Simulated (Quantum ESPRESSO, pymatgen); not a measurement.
**PbO (Litharge): is the PBE cell converged?**

A determination of PbO (Litharge) (doi:10.1016/0022-4596(85)90197-5, 1985; from the Crystallography Open Database) has the symmetry P4/nmm by its coordinates and, in the standard setting, a = 3.9744 Å, c = 5.0220 Å, at 295 K. Of 3 other database entries left by a screen for date, conditions and known doubts (one for each paper, copies merged, outliers from papers on other subjects dropped), 2 agree within 0.3 % on the edges; their volumes differ by -1.0 to +0.1 %. The database also has entries of this formula in Pbcm, which weren't examined. The runs start from another database entry of the same phase, not among these (a = 3.9777 Å, c = 5.0259 Å). The calculations give a static lattice, without the thermal and zero-point expansion that the measured cell holds, so a cell somewhat smaller than measured can be the better one. The base settings aren't converged: a higher cutoff moves the PBE volume by +2.5 %. Before PBE is judged against this, how far do numerical settings move its result?

Calculated with Quantum ESPRESSO 7.5; plane-wave DFT, scalar-relativistic, without spin-orbit coupling; levels PBE, program as each step says.

This is a report of a sequence of runs, with most program output left out.

## (1) Set-up

Symmetry: P4/nmm, No. 129, tetragonal system. Conventional cell: a = 3.978 Å, b = 3.978 Å, c = 5.026 Å, α = 90.00°, β = 90.00°, γ = 90.00°. Nearest to Pb lie 4 O at 2.31 Å. O has 4 Pb at 2.31 Å nearest. Farther neighbours and most contacts between anions are not listed.

## (2) PBE, the base run (Quantum ESPRESSO, GBRV 1.5 ultrasoft)

PBE is the base level; it sets the cell against which the other runs are read. The cutoff is 544 eV.

pw.in

```
&control
  calculation = 'vc-relax'
  pseudo_dir = './'
  outdir = './tmp'
  disk_io = 'none'
  tstress = .true.
  tprnfor = .true.
  forc_conv_thr = 3.89e-04
  etot_conv_thr = 1.0e-4
  nstep = 60
/
&system
  ibrav = 0
  nat = 4
  ntyp = 2
  ecutwfc = 40
  ecutrho = 240
  occupations = 'smearing'
  smearing = 'fd'
  degauss = 0.00367
/
&electrons
  conv_thr = 2.0e-08
  mixing_beta = 0.4
  electron_maxstep = 120
/
&ions
/
&cell
  press_conv_thr = 0.15
/
ATOMIC_SPECIES
  Pb 207.200 pb_pbe_v1.uspp.F.UPF
  O 15.999 o_pbe_v1.2.uspp.F.UPF
CELL_PARAMETERS angstrom
  3.97768778 0.00000000 0.00000000
  0.00000000 3.97768778 0.00000000
  0.00000000 0.00000000 5.02590000
ATOMIC_POSITIONS crystal
  Pb 0.00000000 0.50000000 0.76550000
  Pb 0.50000000 0.00000000 0.23450000
  O 0.50000000 0.50000000 0.00000000
  O 0.00000000 0.00000000 0.00000000
K_POINTS automatic
  7 7 6 0 0 0
```

Command:

```sh
OMP_NUM_THREADS=1 mpirun -n 4 pw.x -nk 4 -in pw.in > pw.x.log
```

It took 2.7 min on 4 MPI ranks of Arm Neoverse V1, shared host; peak memory 0.41 GiB; 11 min of CPU time.

Step by step:

| step | energy less that of the first step (eV) | largest force (eV/Å) | volume (Å³) |
| --- | --- | --- | --- |
| 1 | 0.0000 | 0.4293 | 79.52 |
| 2 | -0.0418 | 0.0080 | 81.37 |
| 3 | -0.0544 | 0.2555 | 82.96 |
| 4 | -0.0590 | 0.2739 | 83.76 |
| 5 | -0.0637 | 0.2294 | 84.51 |
| 6 | -0.0681 | 0.1304 | 85.35 |
| 7 | -0.0705 | 0.0151 | 86.04 |
| 8 | -0.0716 | 0.0369 | 86.31 |
| 9 | -0.0733 | 0.0766 | 86.61 |
| 10 | -0.0755 | 0.1074 | 87.01 |
| 11 | -0.0783 | 0.1202 | 87.57 |
| 12 | -0.0809 | 0.0875 | 88.36 |
| 13 | -0.0814 | 0.0381 | 88.63 |
| 14 | -0.0815 | 0.0056 | 88.67 |
| 15 | -0.0815 | 0.0001 | 88.65 |
| 16 | -0.0886 | 0.0006 | 88.65 |

| conventional cell, symmetrised | before | after | change |
| --- | --- | --- | --- |
| a (Å) | 3.978 | 4.057 | +2.0 % |
| b (Å) | 3.978 | 4.057 | +2.0 % |
| c (Å) | 5.026 | 5.387 | +7.2 % |
| volume (Å³/atom) | 19.88 | 22.16 | +11.5 % |

The atoms that moved most (Å, as changes of fractional coordinates times the final cell):

| atom | dx | dy | dz | length |
| --- | --- | --- | --- | --- |
| Pb1 | 0.000 | 0.000 | 0.078 | 0.078 |
| Pb2 | 0.000 | 0.000 | -0.078 | 0.078 |

The relaxed structure:

```
CELL_PARAMETERS angstrom
4.05662 0.00000 0.00000
0.00000 4.05662 0.00000
0.00000 0.00000 5.38722
ATOMIC_POSITIONS crystal
Pb 0.00000 0.50000 0.78000
Pb 0.50000 0.00000 0.22000
O 0.50000 0.50000 0.00000
O 0.00000 0.00000 0.00000
```

Quantum ESPRESSO ends a cell relaxation with one calculation on a basis chosen anew, whose energy isn't comparable with those of the walk. The program keeps the symmetry of the start, so no distortion to lower symmetry was tested.

Conventional cell: a = 4.0566 Å (+2.07 %), c = 5.3872 Å (+7.27 %); volume 22.163 Å³ an atom.

The last calculation, on a fresh basis, leaves +0.19 GPa. That residue limits the comparison, and a cutoff test may show a larger error.

PBE: volume error +11.8 %.

## (3) PBE, k-mesh 4×4×3

This run takes the base input with another k-mesh, to see whether the cell has converged in Brillouin-zone sampling.

pw.in, as its differences from that of step 2:

```diff
@@ -44,2 +44,2 @@
 K_POINTS automatic
-  7 7 6 0 0 0
+  4 4 3 0 0 0
```

Run time: 65 s. Hardware: 4 MPI ranks; peak memory 0.39 GiB.

Conventional cell: a = 4.0567 Å (+2.07 %), c = 5.3960 Å (+7.45 %); volume 22.200 Å³ an atom.

The last calculation, on a fresh basis, leaves +0.20 GPa. That residue limits the comparison, and a cutoff test may show a larger error.

PBE, k-mesh 4×4×3: volume error +11.9 %, against +11.8 % for PBE; the edges move by 0.16 % at most.

## (4) PBE, cutoff 735 eV

This run takes the base input with another plane-wave cutoff, for wavefunctions and density alike. Stress converges more slowly with the basis than energy does, so cells feel a low cutoff first.

pw.in, as its differences from that of step 3:

```diff
@@ -15,4 +15,4 @@
   ntyp = 2
-  ecutwfc = 40
-  ecutrho = 240
+  ecutwfc = 54
+  ecutrho = 324
   occupations = 'smearing'
@@ -44,2 +44,2 @@
 K_POINTS automatic
-  4 4 3 0 0 0
+  7 7 6 0 0 0
```

Run time: 5.2 min. Hardware: 4 MPI ranks; peak memory 0.62 GiB.

Conventional cell: a = 4.0511 Å (+1.93 %), c = 5.5362 Å (+10.24 %); volume 22.714 Å³ an atom.

PBE, cutoff 735 eV: volume error +14.5 %, against +11.8 % for PBE; the edges move by 2.77 % at most.

## (5) PBE, k-mesh 5×5×4

pw.in, as its differences from that of step 4:

```diff
@@ -15,4 +15,4 @@
   ntyp = 2
-  ecutwfc = 54
-  ecutrho = 324
+  ecutwfc = 40
+  ecutrho = 240
   occupations = 'smearing'
@@ -44,2 +44,2 @@
 K_POINTS automatic
-  7 7 6 0 0 0
+  5 5 4 0 0 0
```

Wall time 92 s (4 MPI ranks); peak memory 0.39 GiB; 6.1 min of CPU time.

Conventional cell: a = 4.0565 Å (+2.07 %), c = 5.3879 Å (+7.29 %); volume 22.165 Å³ an atom.

The last calculation, on a fresh basis, leaves +0.19 GPa. That residue limits the comparison, and a cutoff test may show a larger error.

PBE, k-mesh 5×5×4: volume error +11.8 %, against +11.8 % for PBE; the edges move by 0.01 % at most.

## (6) PBE, k-mesh 9×9×8

pw.in, as its differences from that of step 5:

```diff
@@ -44,2 +44,2 @@
 K_POINTS automatic
-  5 5 4 0 0 0
+  9 9 8 0 0 0
```

Run time: 4.8 min. Hardware: 4 MPI ranks; peak memory 0.45 GiB; 19 min of CPU time.

Conventional cell: a = 4.0567 Å (+2.07 %), c = 5.3866 Å (+7.26 %); volume 22.161 Å³ an atom.

The last calculation, on a fresh basis, leaves +0.19 GPa. That residue limits the comparison, and a cutoff test may show a larger error.

PBE, k-mesh 9×9×8: volume error +11.7 %, against +11.8 % for PBE; the edges move by 0.01 % at most.

## (7) All runs together

| run | Δa (%) | Δc (%) | c/a | ΔV (%) | largest atom shift from the start (Å) | wall time |
| --- | --- | --- | --- | --- | --- | --- |
| PBE | +2.07 | +7.27 | 1.3280 | +11.8 | 0.078 | 2.7 min |
| PBE, k-mesh 4×4×3 | +2.07 | +7.45 | 1.3302 | +11.9 | 0.080 | 65 s |
| PBE, cutoff 735 eV | +1.93 | +10.24 | 1.3666 | +14.5 | 0.109 | 5.2 min |
| PBE, k-mesh 5×5×4 | +2.07 | +7.29 | 1.3282 | +11.8 | 0.078 | 92 s |
| PBE, k-mesh 9×9×8 | +2.07 | +7.26 | 1.3278 | +11.7 | 0.078 | 4.8 min |

The measured c/a is 1.2636. Shifts are changes of fractional coordinates times the final cell. Quantum ESPRESSO times are on 4 MPI ranks of Arm Neoverse V1, shared host.

## (8) Results

* measured volume: 19.832 Å³ an atom
* PBE, base settings: 22.163 Å³ an atom (+11.8 %)
* range over the runs of the table: +11.7 to +14.5 %

What this shows: Among the runs of the table, settings move the PBE volume by 2.8 points at most (PBE, cutoff 735 eV) and single edges by 2.97 %, against a volume error of +11.8 % in the base run. A denser mesh and a higher cutoff move no edge by more than 2.97 %, so the base run isn't converged beyond that, and a plateau wasn't shown. Most of the error sits on the c edge (+7.3 %), as expected where weak forces hold that direction and the level has no dispersion term. Thermal and zero-point motion add to the measured volume, from a few tenths of a percent in stiff or open networks to a few percent in soft salts, soft metals and crystals of the lightest elements. A static lattice lacks it, so the fair target lies below the measured volume, by an amount that wasn't calculated. The other entries differ from the reference by up to 1.0 % in volume. The structure is made of layers or chains that weak forces hold together. Along that direction a level without dispersion stops on a nearly flat energy surface, so its cell there is poorly defined and sensitive to settings. No run shown here has spin-orbit coupling, which can matter for elements this heavy. The series held 10 more runs that this account leaves out, of which 2 used unsound settings on purpose. Their results may lie outside the ranges given here.

[Logs are printed without paths, hosts, clocks, repeated set-up lines and the standing remarks that a program may print on its own settings, such as how far it seeks lower states.]

[Hosts, paths, dates, database ids (printed as entryN), source tags and the programs' standing remarks are cut or masked in the printed files.]

[Quantum ESPRESSO's closing line is left out.]
